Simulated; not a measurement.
# ScS (Fm-3m): from the cell to its phonons

Task: relax ScS (Fm-3m), then find its harmonic phonons.

Method: DFT PBEsol, scalar-relativistic, plane waves, PAW; PAW set soft_1.

The database entry behind the starting cell differs from later determinations by our own check (about 0.5 % short, Sc-poor sample), so it need not match the best structure at ambient conditions.

**1. Starting point**

It takes space group Fm-3m (No. 225, cubic). The conventional cell has a = 5.166 Å, b = 5.166 Å, c = 5.166 Å, α = 90.00°, β = 90.00°, γ = 90.00°. Sc has 6 S at 2.58 Å nearest. S has 6 Sc at 2.58 Å nearest. Farther neighbours and most contacts between anions are not listed.

Coordinates:

```cif
data_structure
_symmetry_space_group_name_H-M 'P 1'
_symmetry_Int_Tables_number 1
_cell_length_a 3.6529
_cell_length_b 3.6529
_cell_length_c 3.6529
_cell_angle_alpha 60.000
_cell_angle_beta 60.000
_cell_angle_gamma 60.000
_cell_volume 34.47
loop_
_atom_site_label
_atom_site_type_symbol
_atom_site_fract_x
_atom_site_fract_y
_atom_site_fract_z
_atom_site_occupancy
Sc1 Sc 0.50000 0.50000 0.50000 1
S2 S 0.00000 0.00000 0.00000 1
```

**2. Relaxation**

Harmonic phonons are second derivatives at a point where the forces vanish, and they are wanted at zero stress, so atoms and cell are relaxed first.

Input file input.yaml:

```yaml
crystal:
  lattice:
    - [0.0, 2.583, 2.583]
    - [2.583, 0.0, 2.583]
    - [2.583, 2.583, 0.0]
  atoms:
    - { symbol: Sc, position: [0.5, 0.5, 0.5] }
    - { symbol: S, position: [0.0, 0.0, 0.0] }
kpoints:
  mp_grid: { grid: [14, 14, 14] }
hamiltonian:
  xc: pbesol
  pseudopotentials: { kind: paw, paw: { folder: soft_1 }, xc_functional: pbe }
scf:
  occupations: { method: gaussian, width: 0.1 }
output:
  forces: true
  stress: true
  eigenvalues: true
  write_density: true
  write_potential: true
  elf: true
  volumetric_format: npy
relax:
  adjacent_minimum: "off"
  f_tol: 0.005
  max_steps: 80
  cell: { stress_tol: 0.05 }
```

Run with:

```sh
> dft run input.yaml --threads 4 --pin off --max-ram 10240MiB --backend cpu --events-out ev --progress --plain --runs-dir out
```

Numbers of over 12 decimals in the logs are rounded to 6 here.

The program printed:

```text
Engine: dft, x86_64-unknown-linux-gnu
Pseudopotentials: kind: paw
Pseudopotential: Sc, paw, valence charge 11, recommended cutoff 420 eV (normal), soft_1/Sc.paw
Pseudopotential: S, paw, valence charge 6, recommended cutoff 420 eV (normal), soft_1/S.paw
Functional definition: PBEsol
  exchange = pbesol_x
  correlation = pbesol_c
Crystal: 2 atoms, lattice volume = 34.467 Å³
Basis set: ecut = 420 eV, 645 PW (Γ), exchange–correlation on 50×50×50 points (8 copies of the dense FFT grid, shifted against one another)
Bands: 13, of which v1, the nominal top of the filled ones, is band 9 counted from 1 (8 counted from 0)
Symmetry: 48 space group operations
Space group: Fm-3m (ITA 225), of the structure as read, at distance tolerance 3.3e-5 Å
k-points: 104 of 2744
Non-local potential: Sc, projectors of the file, l = 0: 3, l = 1: 2, l = 2: 3, l = 3: 1
Non-local potential: S, projectors of the file, l = 0: 2, l = 1: 2, l = 2: 1
PAW form: soft (Blöchl's): semilocal exchange-correlation on the pseudo side does not see the compensation charge
PAW frozen core: Sc, regenerated for the run's functional, and the local potential with it (the file was generated under x = pbe(κ = 0.804, μ = 0.219515), c = pbe(β = 0.066725))
PAW frozen core: S, regenerated for the run's functional, and the local potential with it (the file was generated under x = pbe(κ = 0.804, μ = 0.219515), c = pbe(β = 0.066725))
PAW one-centre angular grid: Sc, 590 points (default); XC on 64 Gauss nodes
PAW one-centre angular grid: S, 110 points (default); XC on 64 Gauss nodes
Initial density: superposition of atomic densities (chi_scale 0.1, normalization cell, long waves kept (reshape's long-wave potential 0.00 eV rms))
Initial wavefunctions: pseudopotential atomic-orbital guess
Functional: x = pbesol(κ = 0.804, μ = 0.123457), c = pbesol(β = 0.046)
SCF iter   1: F=—  HF=-3000.383656 eV  |F-HF|=—  |Δ(HF+E_count)|=         —  Δρ=3.08e-2  dr2=3.99e-1  ethr=3.10e-3  ⟨swp⟩=6.0  Hψ=18319  notcnv=0
automatic band count: the SCF goes on with 17 bands, as 13 were too few: the levels above may hold too much charge
preconditioner: auto → none  [metal: Δε(μ)=0.009 eV  Ē_g=11.010 eV  σ=0.100 eV  W_gap=0.05  n_scr=8 (ndim 8)  ℏωp=19.0 eV  f_vac=0.000  D(μ)=1.41/eV (n_scr^D=14)  sad-step TF]
SCF iter   2: F=—  HF=-3000.329144 eV  |F-HF|=—  |Δ(HF+E_count)|=   5.45e-2  Δρ=1.97e-2  dr2=1.84e-1  ethr=2.35e-3  ⟨swp⟩=2.0  Hψ=2981  notcnv=0  defer=145
SCF iter   3: F=—  HF=-3000.282932 eV  |F-HF|=—  |Δ(HF+E_count)|=   4.62e-2  Δρ=3.06e-3  dr2=4.08e-3  ethr=1.08e-3  ⟨swp⟩=2.6  Hψ=2434  notcnv=0  defer=296
SCF iter   4: F=—  HF=-3000.281467 eV  |F-HF|=—  |Δ(HF+E_count)|=   1.47e-3  Δρ=5.52e-4  dr2=1.15e-4  ethr=2.40e-5  ⟨swp⟩=2.6  Hψ=2973  notcnv=0  defer=307
SCF iter   5: F=—  HF=-3000.281438 eV  |F-HF|=—  |Δ(HF+E_count)|=   2.96e-5  Δρ=1.08e-4  dr2=3.64e-6  ethr=6.78e-7  ⟨swp⟩=2.2  Hψ=1879  notcnv=0  defer=307
SCF iter   6: F=—  HF=-3000.281433 eV  |F-HF|=—  |Δ(HF+E_count)|=   5.19e-6  Δρ=5.83e-6  dr2=8.22e-9  ethr=5.88e-10  ⟨swp⟩=12.0  Hψ=12292  notcnv=0
SCF iter   7: F=-3000.281433 eV  HF=-3000.281433 eV  |F-HF|=9.09e-11  |Δ(HF+E_count)|=   4.14e-9  Δρ=5.42e-7  dr2=1.25e-10  ethr=4.84e-11  ⟨swp⟩=5.2  Hψ=7494  notcnv=0
SCF 1 converged in 7 iterations: F = -3000.281433 eV  dr2 = 1.25e-10
  greatest PAW one-centre occupation: 0.998 electrons in one spin orbital (limit 2), on the Sc atom at site 0 (counted from 0), in its partial waves of l = 0
relax step   1: F+E_penalty+E_count = -3000.28143263 eV  Δ(F+E_penalty+E_count) = +0.000e0 eV  max|allowed force component| = 2.261e-29 eV/Å  Δτ_max = 0.0000 Å  P = -1.170 GPa  Ω = 34.467 Å³  (7 SCF iters, dr2 threshold 1.00e-7 eV, accepted)
Crystal: 2 atoms, lattice volume = 34.060 Å³
Bands: 17, of which v1, the nominal top of the filled ones, is band 9 counted from 1 (8 counted from 0)
Initial density: handed on by an earlier stage of this run
Initial wavefunctions: those handed on with the density
iter 1 solved again at ethr=1.71e-7 eV; its pass at ethr=3.10e-3 eV (dr2=2.90e-5 eV) is discarded
SCF iter   1: F=—  HF=-3000.282857 eV  |F-HF|=—  |Δ(HF+E_count)|=         —  Δρ=2.66e-4  dr2=3.09e-5  ethr=1.71e-7  ⟨swp⟩=2.0  Hψ=10655  notcnv=0
preconditioner: auto → none  [metal: Δε(μ)=0.013 eV  Ē_g=11.423 eV  σ=0.100 eV  W_gap=0.07  n_scr=8 (ndim 8)  ℏωp=19.1 eV  f_vac=0.000  D(μ)=1.36/eV (n_scr^D=14)]
SCF iter   2: F=—  HF=-3000.282844 eV  |F-HF|=—  |Δ(HF+E_count)|=   1.32e-5  Δρ=1.35e-4  dr2=7.21e-6  ethr=1.71e-7  ⟨swp⟩=1.1  Hψ=1780  notcnv=0
iter 3 did not close the SCF: its close was put off for the readings that it lacked (scf_convergence_deferred on its scf_iter line)
SCF iter   3: F=-3000.282841 eV  HF=-3000.282841 eV  |F-HF|=1.41e-8  |Δ(HF+E_count)|=   2.33e-6  Δρ=8.95e-6  dr2=2.88e-8  ethr=4.24e-8  ⟨swp⟩=1.5  Hψ=1913  notcnv=0
iter 4 did not close the SCF: its close was put off for the readings that it lacked (scf_convergence_deferred on its scf_iter line)
SCF iter   4: F=-3000.282841 eV  HF=-3000.282841 eV  |F-HF|=2.33e-10  |Δ(HF+E_count)|=   3.58e-9  Δρ=2.26e-6  dr2=6.18e-10  ethr=1.69e-10  ⟨swp⟩=2.6  Hψ=2772  notcnv=0
iter 5 did not close the SCF: its close was put off for the readings that it lacked (scf_convergence_deferred on its scf_iter line)
SCF iter   5: F=-3000.282841 eV  HF=-3000.282841 eV  |F-HF|=6.37e-12  |Δ(HF+E_count)|=  2.49e-10  Δρ=1.57e-7  dr2=1.01e-11  ethr=3.63e-12  ⟨swp⟩=1.9  Hψ=2135  notcnv=0
SCF iter   6: F=-3000.282841 eV  HF=-3000.282841 eV  |F-HF|=0.00e0  |Δ(HF+E_count)|=  3.18e-12  Δρ=3.43e-8  dr2=2.23e-13  ethr=1.00e-12  ⟨swp⟩=4.3  Hψ=6187  notcnv=0
SCF 2 converged in 6 iterations: F = -3000.282841 eV  dr2 = 2.23e-13
relax step   2: F+E_penalty+E_count = -3000.28284141 eV  Δ(F+E_penalty+E_count) = -1.409e-3 eV  max|allowed force component| = 2.301e-30 eV/Å  Δτ_max = 0.0000 Å  P = +0.113 GPa  Ω = 34.060 Å³  energy of the carried Pulay correction = +4.822e-5 eV  (6 SCF iters, dr2 threshold 2.00e-7 eV, accepted)
Crystal: 2 atoms, lattice volume = 34.095 Å³
iter 1 solved again at ethr=1.40e-9 eV; its pass at ethr=3.10e-3 eV (dr2=2.38e-7 eV) is discarded
SCF iter   1: F=—  HF=-3000.282854 eV  |F-HF|=—  |Δ(HF+E_count)|=         —  Δρ=2.33e-5  dr2=2.35e-7  ethr=1.40e-9  ⟨swp⟩=2.0  Hψ=10113  notcnv=0
preconditioner: auto → none  [metal: Δε(μ)=0.012 eV  Ē_g=11.418 eV  σ=0.100 eV  W_gap=0.07  n_scr=8 (ndim 8)  ℏωp=19.1 eV  f_vac=0.000  D(μ)=1.36/eV (n_scr^D=14)]
SCF iter   2: F=—  HF=-3000.282849 eV  |F-HF|=—  |Δ(HF+E_count)|=   4.14e-6  Δρ=1.18e-5  dr2=5.45e-8  ethr=1.38e-9  ⟨swp⟩=1.1  Hψ=1780  notcnv=0
iter 3 did not close the SCF: its close was put off for the readings that it lacked (scf_convergence_deferred on its scf_iter line)
SCF iter   3: F=-3000.282849 eV  HF=-3000.282849 eV  |F-HF|=1.28e-10  |Δ(HF+E_count)|=   1.75e-8  Δρ=8.15e-7  dr2=2.47e-10  ethr=3.21e-10  ⟨swp⟩=1.4  Hψ=1909  notcnv=0
iter 4 did not close the SCF: its close was put off for the readings that it lacked (scf_convergence_deferred on its scf_iter line)
SCF iter   4: F=-3000.282849 eV  HF=-3000.282849 eV  |F-HF|=2.27e-12  |Δ(HF+E_count)|=  1.73e-11  Δρ=1.95e-7  dr2=4.59e-12  ethr=1.45e-12  ⟨swp⟩=2.7  Hψ=2771  notcnv=0
iter 5 did not close the SCF: its close was put off for the readings that it lacked (scf_convergence_deferred on its scf_iter line)
SCF iter   5: F=-3000.282849 eV  HF=-3000.282849 eV  |F-HF|=4.55e-13  |Δ(HF+E_count)|=  1.82e-12  Δρ=1.17e-8  dr2=5.43e-14  ethr=1.00e-12  ⟨swp⟩=1.0  Hψ=1768  notcnv=0
iter 6 did not close the SCF: its close was put off for the readings that it lacked (scf_convergence_deferred on its scf_iter line)
SCF iter   6: F=-3000.282849 eV  HF=-3000.282849 eV  |F-HF|=4.55e-13  |Δ(HF+E_count)|=  4.55e-13  Δρ=2.77e-9  dr2=1.44e-15  ethr=1.00e-12  ⟨swp⟩=1.0  Hψ=1768  notcnv=0
SCF iter   7: F=-3000.282849 eV  HF=-3000.282849 eV  |F-HF|=4.55e-13  |Δ(HF+E_count)|=  4.55e-13  Δρ=5.65e-10  dr2=1.08e-16  ethr=1.00e-12  ⟨swp⟩=2.9  Hψ=4698  notcnv=0
SCF 3 converged in 7 iterations: F = -3000.282849 eV  dr2 = 1.08e-16
relax step   3: F+E_penalty+E_count = -3000.28284938 eV  Δ(F+E_penalty+E_count) = -7.965e-6 eV  max|allowed force component| = 5.818e-30 eV/Å  Δτ_max = 0.0000 Å  P = -0.002 GPa  Ω = 34.095 Å³  energy of the carried Pulay correction = +4.402e-5 eV  (7 SCF iters, accepted)
Initial wavefunctions: pseudopotential atomic-orbital guess (no wavefunctions were taken with the density)
iter 1 solved again at ethr=1.64e-6 eV; its pass at ethr=3.10e-3 eV (dr2=2.78e-4 eV) is discarded
SCF iter   1: F=—  HF=-3000.282811 eV  |F-HF|=—  |Δ(HF+E_count)|=         —  Δρ=7.46e-6  dr2=4.88e-9  ethr=1.64e-6  ⟨swp⟩=2.8  Hψ=14029  notcnv=0
eigensolver tolerance schedule: the retry pair's looser diagonalisation over-reported the residual by 56982.30 of it (diagonalisation noise at an unbounded share of the residual, at the tolerance the schedule requests for it); recorded, not acted on — ethr = c·dr2/N_el stays at c = 1.0e-1
SCF iter   2: F=—  HF=-3000.282806 eV  |F-HF|=—  |Δ(HF+E_count)|=   4.80e-6  Δρ=3.66e-6  dr2=9.06e-10  ethr=2.87e-11  ⟨swp⟩=3.8  Hψ=3473  notcnv=0
SCF iter   3: F=—  HF=-3000.282806 eV  |F-HF|=—  |Δ(HF+E_count)|=   1.32e-9  Δρ=1.80e-6  dr2=1.57e-10  ethr=5.33e-12  ⟨swp⟩=2.1  Hψ=2252  notcnv=0
iter 4 did not close the SCF: its close was put off for the readings that it lacked (scf_convergence_deferred on its scf_iter line)
SCF iter   4: F=-3000.282806 eV  HF=-3000.282806 eV  |F-HF|=4.55e-12  |Δ(HF+E_count)|=  4.68e-10  Δρ=1.11e-7  dr2=5.27e-12  ethr=1.00e-12  ⟨swp⟩=2.0  Hψ=2198  notcnv=0
iter 5 did not close the SCF: its close was put off for the readings that it lacked (scf_convergence_deferred on its scf_iter line)
SCF iter   5: F=-3000.282806 eV  HF=-3000.282806 eV  |F-HF|=1.82e-12  |Δ(HF+E_count)|=  1.82e-12  Δρ=5.03e-8  dr2=1.21e-12  ethr=1.00e-12  ⟨swp⟩=1.0  Hψ=1768  notcnv=0
iter 6 did not close the SCF: its close was put off for the readings that it lacked (scf_convergence_deferred on its scf_iter line)
SCF iter   6: F=-3000.282806 eV  HF=-3000.282806 eV  |F-HF|=0.00e0  |Δ(HF+E_count)|=    0.00e0  Δρ=2.19e-8  dr2=2.24e-13  ethr=1.00e-12  ⟨swp⟩=1.0  Hψ=1768  notcnv=0
iter 7 did not close the SCF: its close was put off for the readings that it lacked (scf_convergence_deferred on its scf_iter line)
SCF iter   7: F=-3000.282806 eV  HF=-3000.282806 eV  |F-HF|=4.55e-13  |Δ(HF+E_count)|=  9.09e-13  Δρ=1.27e-9  dr2=5.82e-16  ethr=1.00e-12  ⟨swp⟩=1.0  Hψ=1768  notcnv=0
SCF iter   8: F=-3000.282806 eV  HF=-3000.282806 eV  |F-HF|=0.00e0  |Δ(HF+E_count)|=  9.09e-13  Δρ=7.78e-10  dr2=2.29e-16  ethr=1.00e-12  ⟨swp⟩=3.0  Hψ=4670  notcnv=0
SCF 4 converged in 8 iterations: F = -3000.282806 eV  dr2 = 2.29e-16
relax step   4: F+E_penalty+E_count = -3000.28280599 eV  Δ(F+E_penalty+E_count) = +4.338e-5 eV  max|allowed force component| = 6.607e-30 eV/Å  Δτ_max = 0.0000 Å  P = -0.002 GPa  Ω = 34.095 Å³  stress off target by 2.37e-3 GPa  SCF on the basis re-selected at this cell (its energy is not comparable with the rows above)  (8 SCF iters)
basis re-selected at this cell: Δ(F+E_penalty+E_count) = +4.338e-5 eV, ΔP = -0.000 GPa vs the last step (what re-selecting the basis moved, of the pressure what is left beyond the Pulay correction that the steps carried, after the strain that the cell walked since its last selection, with what the two solves' SCF thresholds leave and, on support functions, any second-order correction that the steps lacked; it is no m [...]
SCF converged after 8 iterations
Free energy (F): -3000.282806 eV
Harris-Foulkes:  -3000.282806 eV  (|F-HF|=0.00e0)
Internal energy: -3000.275988 eV  (E = F + TS)
E sigma→0 (E₀):  -3000.279397 eV
Entropy (-TS):   -0.006818 eV (-3.409 meV/atom)
Fermi energy:    12.426202 eV
--- Per-component energies (eV) ---
  E_band       = -123.373462
  E_kinetic    = 318.814848
  E_local      = -860.751119  (includes V_loc(G=0)·N_el)
  E_nonlocal   = 177.258891
  E_hartree    = 307.532930
  E_xc         = -176.032445
  E_vxc        = -191.584450  (∫ρ·V_xc dr)
  E_paw        = -1559.242351  (= ΣΔE_a)
  E_vpaw       = -182.177528  (= ΣTr[D̂ρ^β])
  E_aug_tail   = 0.000037  (compensation charges beyond the density's cutoff)
  E_ewald      = -1208.047754
  E_core_change = 0.190975  (= ΣΔE_core)
  E_smearing   = -0.006818  (= −TS)
  E_closure    = 0.000000  (closes the sum)
  Σ components = -3000.282806   (vs F -3000.282806, Δ=0.00e0)
--- Forces (eV/Å), atoms counted from 1 ---
  atom   1  Sc     0.00000000    -0.00000000     0.00000000
  atom   2  S     -0.00000000     0.00000000    -0.00000000
  max |Σ_I F_I| component: 1.20e-29 eV/Å
--- Stress (GPa, compression-positive) ---
       -0.002366      -0.000000      -0.000000
        0.000000      -0.002366       0.000000
       -0.000000      -0.000000      -0.002366
  P = ⅓ Tr σ = -0.0024 GPa (-0.024 kbar)
--- Band table (eV; the first three rows and the last of 104) ---
  k-point 0: bands = [... 5 lower, 9.4832, 9.4832, 9.4832, 12.0747, 12.0747, 12.0747, 12.6010, 12.6010, ... 4 higher]
  k-point 1: bands = [... 5 lower, 9.0931, 9.2848, 9.2848, 12.1758, 12.1758, 12.1995, 12.8555, 12.8555, ... 4 higher]
  k-point 2: bands = [... 5 lower, 8.2258, 8.8480, 8.8480, 12.4099, 12.4166, 12.4166, 13.5124, 13.5124, ... 4 higher]
  k-point 103: bands = [... 5 lower, 6.4429, 6.8202, 7.0276, 12.7021, 13.7060, 14.3537, 14.8136, 14.8895, ... 4 higher]
--- Relaxed structure (3 steps of the walk, 3 accepted, 1 SCFs on fresh bases) ---
  F+E_penalty+E_count = -3000.28280599 eV   max|allowed force component| = 6.607e-30 eV/Å   (the final SCF, on the basis selected at the relaxed cell)
  cell:  # Å, volume = 34.0952 Å³
    - [0, 2.573680, 2.573680]
    - [2.573680, 0, 2.573680]
    - [2.573680, 2.573680, 0]
  atoms:
    - { symbol: Sc, position: [0.5, 0.5, 0.5] }
    - { symbol: S, position: [0, 0, 0] }
```

It took 4.8 s on 4 threads of Intel Xeon Platinum 8259CL at 2.50GHz (Skylake/Cascade Lake), shared host; peak memory 0.45 GiB; 16 s of CPU time.

This run has no spin polarisation although its electron count is odd.

Step by step:

```csv
step,energy less that of the first step (eV),largest force component (eV/Å),pressure (GPa),volume (Å³)
1,0.0000,0.0000,-1.17,34.47
2,-0.0014,0.0000,0.11,34.06
3,-0.0014,0.0000,0.00,34.10
4*,-0.0014,0.0000,0.00,34.10
```

Relaxation steps marked * repeat the geometry before them on a plane-wave basis chosen anew for their cell, so energy and pressure can jump there.

The run keeps the 48 symmetry operations that it works with, so distortions that break them were not tested.

```csv
"conventional cell, symmetrised",before,after,change
a (Å),5.166,5.147,-0.4 %
b (Å),5.166,5.147,-0.4 %
c (Å),5.166,5.147,-0.4 %
volume (Å³/atom),17.23,17.05,-1.1 %
```

The relaxed structure:

```cif
data_structure
_symmetry_space_group_name_H-M 'P 1'
_symmetry_Int_Tables_number 1
_cell_length_a 3.6397
_cell_length_b 3.6397
_cell_length_c 3.6397
_cell_angle_alpha 60.000
_cell_angle_beta 60.000
_cell_angle_gamma 60.000
_cell_volume 34.10
loop_
_atom_site_label
_atom_site_type_symbol
_atom_site_fract_x
_atom_site_fract_y
_atom_site_fract_z
_atom_site_occupancy
Sc1 Sc 0.50000 0.50000 0.50000 1
S2 S 0.00000 0.00000 0.00000 1
```

Numbers from this step:

| Property | Result |
| --- | --- |
| pressure | -0.002366 GPa |
| volume per atom | 17.05 Å³ |
| gap on the k-mesh | 0 eV |

ELF in the ac plane of the conventional cell at fractional y = 0.000, with atoms of Sc and S within 0.2 Å of it. It is the smooth field of the valence electrons, not physical close to the nuclei.

Ten even steps from '0' (0.08) to '9' (0.82), each cell a mean:
```
17951654732893
89940366511799
98620011101578
22112455531112
42016999983013
66228975895157
16429810595164
47328931795165
65117998994036
11015789862001
55311122211245
99830134201699
58951576622897
05951641642981
```
Columns run along a (5.1 Å), rows up along c (5.1 Å), edges of the conventional cell, whose origin can differ from the input's. Atoms in or near the plane, at fractional coordinates: Sc at (0.50, 0.00), Sc at (0.00, 0.50), S at (0.00, 0.00), S at (0.50, 0.50).

Valence density in the ac plane of the conventional cell at fractional y = 0.000, with atoms of Sc and S within 0.2 Å of it. It is the smooth field of the valence electrons, not physical close to the nuclei.

Ten even steps from '0' (0.1 e/Å³) to '9' (8.1 e/Å³), each cell a mean:
```
01000278400010
10000023100001
00000000000000
00000000000000
10000000000000
52000011100014
95100100100038
84000100100027
31000011000002
00000000000000
00000000000000
00000001000000
11000145200001
01000389510010
```
Columns run along a (5.1 Å), rows up along c (5.1 Å), edges of the conventional cell, whose origin can differ from the input's. Atoms in or near the plane, at fractional coordinates: Sc at (0.50, 0.00), Sc at (0.00, 0.50), S at (0.00, 0.00), S at (0.50, 0.50).

Electrostatic potential energy in the ac plane of the conventional cell at fractional y = 0.000, with atoms of Sc and S within 0.2 Å of it. With pseudopotentials it is smooth inside the atoms' cores, unlike the true potential.

Values in eV, 14 rows by 14 columns, each cell a mean:
```
-27 -28  -3   8   1 -20 -40 -43 -31  -7   7   5 -18 -30
-22  -9   7  11   7  -5 -20 -24 -12   2  10  10  -1 -18
  4   8  11  12  11   7   1   0   4   9  12  12  10   5
  6   8  11  13  12  11   8   7   9  12  13  12  10   7
 -9  -2   7  11  11   7  -3  -5   3  10  12   9   2  -7
-35 -22  -2   8   8  -9 -28 -30 -20   3   9   4 -12 -31
-44 -35  -9   6   4 -22 -27 -22 -30  -5   7   0 -24 -43
-43 -31  -7   7   5 -18 -30 -27 -28  -3   8   1 -20 -40
-24 -12   2  10  10  -1 -18 -22  -9   7  11   7  -5 -20
  0   4   9  12  12  10   5   4   8  11  12  11   7   1
  7   9  12  13  12  10   7   6   8  11  13  12  11   8
 -5   3  10  12   9   2  -7  -9  -2   7  11  11   7  -3
-30 -20   3   9   4 -12 -31 -35 -22  -2   8   8  -9 -28
-22 -30  -5   7   0 -24 -43 -44 -35  -9   6   4 -22 -27
```
Columns run along a (5.1 Å; values clipped at the 3rd and 97th percentile), rows up along c (5.1 Å), edges of the conventional cell, whose origin can differ from the input's. Atoms in or near the plane, at fractional coordinates: Sc at (0.50, 0.00), Sc at (0.00, 0.50), S at (0.00, 0.00), S at (0.50, 0.50).

In this step the volume went from 17.23 to 17.05 Å³/atom.

[end of part 1 of 2]

[Logs are printed without paths, hosts, clocks, repeated set-up lines and the standing remarks that a program may print on its own settings, such as how far it seeks lower states.]

[Hosts, paths, dates, database ids (printed as entryN), source tags and the programs' standing remarks are cut or masked in the printed files.]
